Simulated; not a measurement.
# MnO2 (model structure) sheet: optical absorption, part 2 of 2

A sheet has no bulk dielectric constant, so the results for MnO2 (model structure) are given per area. The structure is a model built here, which may or may not match a known phase.

DFT, PBE+U, plane-wave PAW, default files, scalar-relativistic, independent-particle optical response without local fields.

So far: Starting point; Relaxation.

## (3) Ground state and bands

First the ground state: is it a metal or has it a gap?

This step: DFT, PBE+U, plane-wave PAW, default files, scalar-relativistic, ground state.

The cell differs from the one that the last finished run ended in (c 27.977 → 16.900 Å).

The input, input.yaml:

```yaml
crystal:
  lattice:
    - [2.919130445, 0.0, 0.0]
    - [1.4595652225, 2.5280411223, 0.0]
    - [0.0, 0.0, 16.9]
  atoms:
    - { symbol: Mn, position: [0.3333333333, 0.3333333333, 0.5], spin: 4.0 }
    - { symbol: O, position: [0.0, 0.0, 0.5563435715] }
    - { symbol: O, position: [0.6666666667, 0.6666666667, 0.4436564285] }
magnetization:
  spin_polarized: true
kpoints:
  mp_grid: { grid: [10, 10, 1] }
  band_path:
    path:
      - [0.0, 0.0, 0.0]
      - [0.0, -0.5, 0.0]
      - [0.33333333, -0.33333333, 0.0]
      - [0.0, 0.0, 0.0]
    npoints: 20
scf:
  occupations: { method: fermi_dirac, width: 0.05 }
  n_extra_bands: 9
hamiltonian:
  xc: pbe
  pseudopotentials: { kind: paw }
  hubbard: [{ species: Mn, l: d, u_eff: 3.9 }]
output:
  forces: true
  stress: true
  populations: true
  write_bands: true
  write_density: true
  write_potential: true
  elf: true
  volumetric_format: npy
```

Launch:

```
$ dft run input.yaml --threads 4 --pin off --max-ram 8192MiB --backend cpu --events-out ev --progress --plain --runs-dir out
```

Numbers of over 12 decimals in the logs are rounded to 6 here.

What it wrote:

```text
[...]
Crystal: 3 atoms, lattice volume = 124.717 Å³
Basis set: ecut = 420 eV, 2421 PW (Γ), exchange–correlation on 40×40×240 points (8 copies of the dense FFT grid, shifted against one another)
Bands: 23, of which v1, the nominal top of the filled ones, is band 14 counted from 1 (13 counted from 0)
Symmetry: 12 space group operations
[...]
k-points: 14 of 100
[...]
Starting moments: Σ|m| = 4 μB on 1 of 3 sites
[...]
SCF iter   1: F=—  HF=-5032.875507 eV  |F-HF|=—  |Δ(HF+E_count)|=         —  Δρ=6.49e-2 (↑6.49e-2 ↓5.50e-2)  dr2=1.46e1  dr2_m=7.25e-1  M=3.000 μB ∫|m|=3.692 μB  β_m=0.30  ethr=3.10e-3  ⟨swp⟩=7.0  Hψ=3501  notcnv=0  defer=3
[...]
SCF iter  14: F=-5031.212591 eV  HF=-5031.212591 eV  |F-HF|=3.57e-10  |Δ(HF+E_count)|=   2.18e-9  Δρ=6.04e-7 (↑6.04e-7 ↓4.66e-7)  dr2=7.11e-11  dr2_m=2.79e-10  M=3.000 μB ∫|m|=3.625 μB  ethr=5.44e-11  ⟨swp⟩=7.0  Hψ=3436  notcnv=0
SCF 1 converged in 14 iterations: F = -5031.212591 eV  dr2 = 7.11e-11
[...]
WARN: The output density's exchange-correlation potential varies sharply where the density is thin. Do not read a vacuum level from v_tot or v_xc, or from such a field of the output density. On a cell that repeats whose density bears no net charge and no dipole along the vacuum's axis use v_es (v_loc + v_h of the components); under efield.dipole_correction with no amplitude use v_es + v_field, which holds any externa [...]
NSCF: frozen V_eff on 61 k-points
SCF converged after 14 iterations
[...]
Magnetization: 3.0000 μB (15.0000 up, 12.0000 down)
Absolute magnetization: 3.6258 μB (∫|ρ↑−ρ↓|, with the PAW one-centre terms)
[...]
Per-site moments (μB) at R_I (Å): [(2.862213, 0.798498), (-0.139398, 0.798498), (-0.139398, 0.798498)]
Free energy (F): -5031.212591 eV
[...]
Internal energy: -5031.212591 eV  (E = F + TS)
E sigma→0 (E₀):  -5031.212591 eV
Fermi energy:    -3.275871 eV
[...]
--- Forces (eV/Å), atoms counted from 1 ---
  atom   1  Mn    -0.00000000     0.00000000     0.00000000
  atom   2  O      0.00000000    -0.00000000     0.00190328
  atom   3  O      0.00000000     0.00000000    -0.00190328
  max |Σ_I F_I| component: 2.17e-19 eV/Å
--- Stress (GPa, compression-positive) ---
        0.017844      -0.000000      -0.000000
       -0.000000       0.017844      -0.000000
       -0.000000       0.000000       0.003216
  P = ⅓ Tr σ = 0.0130 GPa (0.130 kbar)
--- Band table (eV; the first three rows and the last of 28) ---
  k-point 0 ↑: bands = [... 10 lower, -7.8475, -4.9536, -4.7368, -4.6744, -4.6744, -1.0592, -1.0592, 3.0082, ... 5 higher]
  k-point 1 ↑: bands = [... 10 lower, -7.9180, -5.2623, -4.7556, -4.6610, -4.4758, -1.3941, -1.1274, 3.3411, ... 5 higher]
  k-point 2 ↑: bands = [... 10 lower, -8.1437, -5.8358, -4.7467, -4.6030, -4.3871, -2.0663, -1.2492, 4.1897, ... 5 higher]
  k-point 13 ↓: bands = [... 10 lower, -6.0561, -5.7422, -0.7430, -0.4348, -0.2692, 0.3815, 0.4931, 9.1408, ... 5 higher]
Occupation matrices written to <dir>
--- Löwdin populations: 3 sites ---
  site symbol       q [e]    m [muB]
     0     Mn     13.5276     3.2615
     1      O      6.6744    -0.1446
     2      O      6.6744    -0.1446
  spilling = 0.004580 (of n_electrons = 27.000000)
```

The job ended after 2.7 s (4 threads of Intel Xeon 6975P-C (Granite Rapids), shared host; peak memory 0.57 GiB).

Read-outs, printed or worked out from the files:

- free energy: -5031.2126 eV
- Fermi energy: -3.276 eV
- gap by band count: 2.000 eV
- magnetization: 3.000 μB
- absolute magnetization: 3.626 μB
- site moments: 2.862, -0.1394, -0.1394 μB
- electrons: 27
- symmetry operations: 12
- gap on the k-mesh: 2.000 eV
- gap on the path: 1.964 eV

There is a gap, 1.96 eV on the path, so no carriers' term is needed.

Both spins together. The electronic bands at the labelled points (eV, zero at the Fermi level; v1 is the highest filled band, c1 the lowest empty one):

```
  point     v4     v3     v2     v1    c1    c2    c3    c4
      Γ  -1.65  -1.46  -1.40  -1.40  2.15  2.15  2.22  2.22
halfway  -1.61  -1.52  -1.35  -1.06  1.00  1.99  2.33  2.82
      M  -2.88  -2.39  -2.10  -1.95  1.39  2.05  2.25  2.73
halfway  -2.74  -2.24  -1.93  -1.91  1.41  1.63  2.47  2.75
      K  -2.72  -2.72  -2.02  -2.02  1.38  1.38  2.52  2.93
halfway  -1.78  -1.67  -1.36  -1.00  1.18  1.63  2.70  2.73
      Γ  -1.65  -1.46  -1.40  -1.40  2.15  2.15  2.22  2.22
```

Spin density in the ca plane at fractional y = 0.000, with atoms of O within 0.2 Å of it.

Values in e/Å³, 5 rows by 16 columns, each cell a mean:
```
 0.00  0.00  0.00  0.00  0.00  0.00  0.00  0.01 -0.07 -0.03  0.00  0.00  0.00  0.00  0.00  0.00
 0.00  0.00  0.00  0.00  0.00  0.00  0.00  0.04  0.07  0.00  0.00  0.00  0.00  0.00  0.00  0.00
 0.00  0.00  0.00  0.00  0.00  0.00  0.00  0.05  0.14  0.00  0.00  0.00  0.00  0.00  0.00  0.00
 0.00  0.00  0.00  0.00  0.00  0.00  0.00  0.03  0.02 -0.01  0.00  0.00  0.00  0.00  0.00  0.00
 0.00  0.00  0.00  0.00  0.00  0.00  0.00  0.00 -0.11 -0.03  0.00  0.00  0.00  0.00  0.00  0.00
```
Atoms in or near the plane, at fractional coordinates: O at (0.56, 0.00).

ELF of down spins in the ca plane at fractional y = 0.000, with atoms of O within 0.2 Å of it. It is the smooth field of the valence electrons, not physical close to the nuclei.

Ten even steps from '0' (0.00) to '9' (0.85), each cell a mean:
```
00000000000000000000016878973100000000000000
00000000000000000123213799852000000000000000
00000000000000001367410255310000000000000000
00000000000000002578620001000000000000000000
00000000000000001478510122100000000000000000
00000000000000000245311588631000000000000000
00000000000000000001115889963100000000000000
00000000000000000000027847984100000000000000
```
Atoms in or near the plane, at fractional coordinates: O at (0.56, 0.00).

## (4) Spectrum

With the density converged, the vertical transitions are summed over the zone.

This step: DFT, PBE+U, plane-wave PAW, default files, scalar-relativistic, independent-particle optical response without local fields.

input.yaml, the sections that differ from step 3:

```yaml
kpoints:
  mp_grid: { grid: [10, 10, 1] }
scf:
  occupations: { method: gaussian, width: 0.02 }
output:
  optics:
    e_range: [0, 20]
    de: 0.05
    sigma: 0.1
    nscf_kmesh: { grid: [18, 18, 1] }
    bands: { spectra_wanted_up_to: 20 }
# crystal, magnetization, hamiltonian: as in step 3
```

What it wrote:

```text
[...]
Crystal: 3 atoms, lattice volume = 124.717 Å³
Basis set: ecut = 420 eV, 2421 PW (Γ)
Bands: 20, of which v1, the nominal top of the filled ones, is band 14 counted from 1 (13 counted from 0)
Symmetry: 12 space group operations
[...]
k-points: 14 of 100
[...]
Starting moments: Σ|m| = 4 μB on 1 of 3 sites
[...]
SCF iter   1: F=—  HF=-5032.877905 eV  |F-HF|=—  |Δ(HF+E_count)|=         —  Δρ=6.49e-2 (↑6.49e-2 ↓5.49e-2)  dr2=1.45e1  dr2_m=7.26e-1  M=3.000 μB ∫|m|=3.693 μB  β_m=0.30  ethr=3.10e-3  ⟨swp⟩=8.0  Hψ=3211  notcnv=0
[...]
SCF iter  18: F=-5031.212576 eV  HF=-5031.212576 eV  |F-HF|=6.37e-12  |Δ(HF+E_count)|=  9.09e-12  Δρ=1.78e-8 (↑1.78e-8 ↓1.05e-8)  dr2=9.79e-13  dr2_m=3.07e-14  M=3.000 μB ∫|m|=3.625 μB  ethr=1.00e-12  ⟨swp⟩=2.0  Hψ=1023  notcnv=0
SCF 1 converged in 18 iterations: F = -5031.212576 eV  dr2 = 9.79e-13
[...]
output.optics: what the bands over the 48 summed would add to eps1, eps2 and the energy-loss function is held between a lower and an upper bound (7 Lanczos steps). eps1, eps2 and their loss function (loss_summed_bands) are given on every row as the summed bands alone make them. Along an axis, on a row where the two bounds hold the loss function to about 1 % of the greater of itself and 0.5 % of |1/eps|, its cell (loss_completed) is given, with the completed eps1 and eps2 that it is formed of (a cell that is left empty reads nan in the table and null in the record). The two bounds hold it so along every axis on all 401 rows up to 20.000 eV. [rest of the remark cut]
SCF converged after 18 iterations
Magnetization: 3.0000 μB (15.0000 up, 12.0000 down)
Absolute magnetization: 3.6258 μB (∫|ρ↑−ρ↓|, with the PAW one-centre terms)
[...]
Per-site moments (μB) at R_I (Å): [(2.862198, 0.798498), (-0.139386, 0.798498), (-0.139386, 0.798498)]
Free energy (F): -5031.212576 eV
[...]
Internal energy: -5031.212576 eV  (E = F + TS)
E sigma→0 (E₀):  -5031.212576 eV
Fermi energy:    -3.293633 eV
[...]
--- Band table (eV; the first three rows and the last of 28) ---
  k-point 0 ↑: bands = [... 10 lower, -7.8473, -4.9535, -4.7367, -4.6743, -4.6743, -1.0591, -1.0591, 3.0108, ... 2 higher]
  k-point 1 ↑: bands = [... 10 lower, -7.9179, -5.2622, -4.7556, -4.6609, -4.4758, -1.3940, -1.1273, 3.3437, ... 2 higher]
  k-point 2 ↑: bands = [... 10 lower, -8.1436, -5.8357, -4.7466, -4.6030, -4.3870, -2.0662, -1.2491, 4.1924, ... 2 higher]
  k-point 13 ↓: bands = [... 10 lower, -6.0560, -5.7421, -0.7429, -0.4348, -0.2691, 0.3816, 0.4932, 9.1432, ... 2 higher]
Occupation matrices written to <dir>
```

It took 12 s on 4 threads; peak memory 1 GiB.

Read-outs, printed or worked out from the files:

| Property | Result |
| --- | --- |
| magnetization | 3 μB |
| static polarisability along x | 3.213 Å |
| onset (0.5 % absorbance, or the direct gap if higher) | 2.072 eV |
| strongest absorbance peak | 4.852 eV |
| peak absorbance | 11.80 % |
| least direct gap on the mesh | 2.072 eV |
| bands summed | 48 |
| spectra valid up to | 27.10 eV |
| program's estimate of the k-sum error in Im epsilon | 0.08 % |
| electrons in the f-sum | 12.33 |

The absorbance of the free sheet, E ∥ x or y has structure finer than the step of the table below, so its rows give means over 0.5 eV, whole bins alone (the curve runs from 0 to 20 eV). Peaks (eV: height): 2.75: 10.8, 3.50: 10.7, 4.85: 11.8, 5.25: 9.88, 5.90: 10.2, 6.95: 7.59, 16.50: 11.3.

Table of absorbance of the free sheet, E ∥ x or y by photon energy; means over each step:

photon energy (eV), absorbance of the free sheet, E ∥ x or y (%) and a bar:
```
      1.5        0.0 
      2.0        2.6 ########
      2.5        6.0 ###################
      3.0        8.4 ##########################
      3.5        9.1 ############################
      4.0        6.1 ###################
      4.5        6.0 ###################
      5.0        9.7 ##############################
      5.5        8.2 ##########################
      6.0        9.3 #############################
      6.5        5.9 ##################
      7.0        6.8 #####################
      7.5        4.3 #############
      8.0        4.2 #############
      8.5        4.2 #############
      9.0        1.6 #####
      9.5        1.0 ###
     10.0        0.8 ##
     10.5        1.2 ####
     11.0        1.6 #####
     11.5        1.5 #####
     12.0        1.5 #####
     12.5        1.7 #####
     13.0        2.2 #######
     13.5        2.3 #######
     14.0        2.6 ########
     14.5        3.2 ##########
     15.0        3.9 ############
     15.5        5.1 ################
     16.0        6.2 ###################
     16.5        9.3 #############################
     17.0        7.5 #######################
     17.5        7.3 #######################
     18.0        7.2 #######################
     18.5        7.5 #######################
     19.0        6.5 ####################
     19.5        6.3 ####################
```

The Im polarisability per area, E ∥ x or y has structure finer than the step of the table below, so its rows give means over 0.5 eV, whole bins alone (the curve runs from 0 to 20 eV). Peaks (eV: height): 2.15: 4.79, 2.70: 7.09, 3.50: 5.40, 4.85: 4.35, 16.50: 1.22.

Table of Im polarisability per area, E ∥ x or y by photon energy; means over each step:

photon energy (eV), Im polarisability per area, E ∥ x or y (Å) and a bar:
```
      1.5       0.00 
      2.0       2.01 ############
      2.5       4.00 #########################
      3.0       4.86 ##############################
      3.5       4.50 ############################
      4.0       2.57 ################
      4.5       2.23 ##############
      5.0       3.39 #####################
      5.5       2.57 ################
      6.0       2.68 #################
      6.5       1.53 #########
      7.0       1.63 ##########
      7.5       0.94 ######
      8.0       0.85 #####
      8.5       0.82 #####
      9.0       0.29 ##
      9.5       0.16 #
     10.0       0.12 #
     10.5       0.19 #
     11.0       0.23 #
     11.5       0.21 #
     12.0       0.20 #
     12.5       0.21 #
     13.0       0.27 ##
     13.5       0.27 ##
     14.0       0.30 ##
     14.5       0.36 ##
     15.0       0.43 ###
     15.5       0.54 ###
     16.0       0.65 ####
     16.5       0.98 ######
     17.0       0.75 #####
     17.5       0.71 ####
     18.0       0.68 ####
     18.5       0.69 ####
     19.0       0.57 ####
     19.5       0.54 ###
```

Re polarisability per area, E ∥ x or y against photon energy:

photon energy (eV), Re polarisability per area, E ∥ x or y (Å) and a bar from the least value:
```
        0       3.21 ###############
        1       3.54 ################
        2       7.59 ##############################
        3       1.31 ########
        4      -0.21 ###
        5      -0.28 ###
        6      -1.06 
        7      -1.11 
        8      -0.89 #
        9      -0.81 #
       10      -0.28 ###
       11      -0.07 ####
       12       0.05 ####
       13       0.19 ####
       14       0.27 #####
       15       0.39 #####
       16       0.45 #####
       17       0.05 ####
       18      -0.05 ####
       19      -0.19 ###
       20      -0.14 ###
```

## (5) What came out

```json
{
  "gap on the path": "1.96 eV",
  "static polarisability along x": "3.21 Å",
  "onset (0.5 % absorbance, or the direct gap if higher)": "2.07 eV",
  "strongest absorbance peak": "4.85 eV",
  "peak absorbance": "11.8 %"
}
```

What this shows: At this level (PBE+U, independent particles) the MnO2 sheet has a static in-plane polarisability of 3.21 Å and absorbs 4.7 % of green light at normal incidence. Lines 0.1 eV wide carry a tail of absorption under the direct gap, past the threshold already at 1.94 eV. In the base run the highest peak of the absorbance is 11.8 % of normally incident light, at 4.85 eV (E ∥ x, up to 20 eV). Excitons and phonon-assisted transitions are missing, and so are local fields. In the base run ε includes the program's bounded estimate of what the bands above those summed add. The magnetic state comes from one start and need not be the lowest. In the base run the cell is 16.9 Å high, and the in-plane polarisability is (ε − 1) times that height over 4π; a run in another cell uses its own height.

[Logs are printed without paths, hosts, clocks, repeated set-up lines and the standing remarks that a program may print on its own settings, such as how far it seeks lower states.]

[Hosts, paths, dates, database ids (printed as entryN), source tags and the programs' standing remarks are cut or masked in the printed files.]
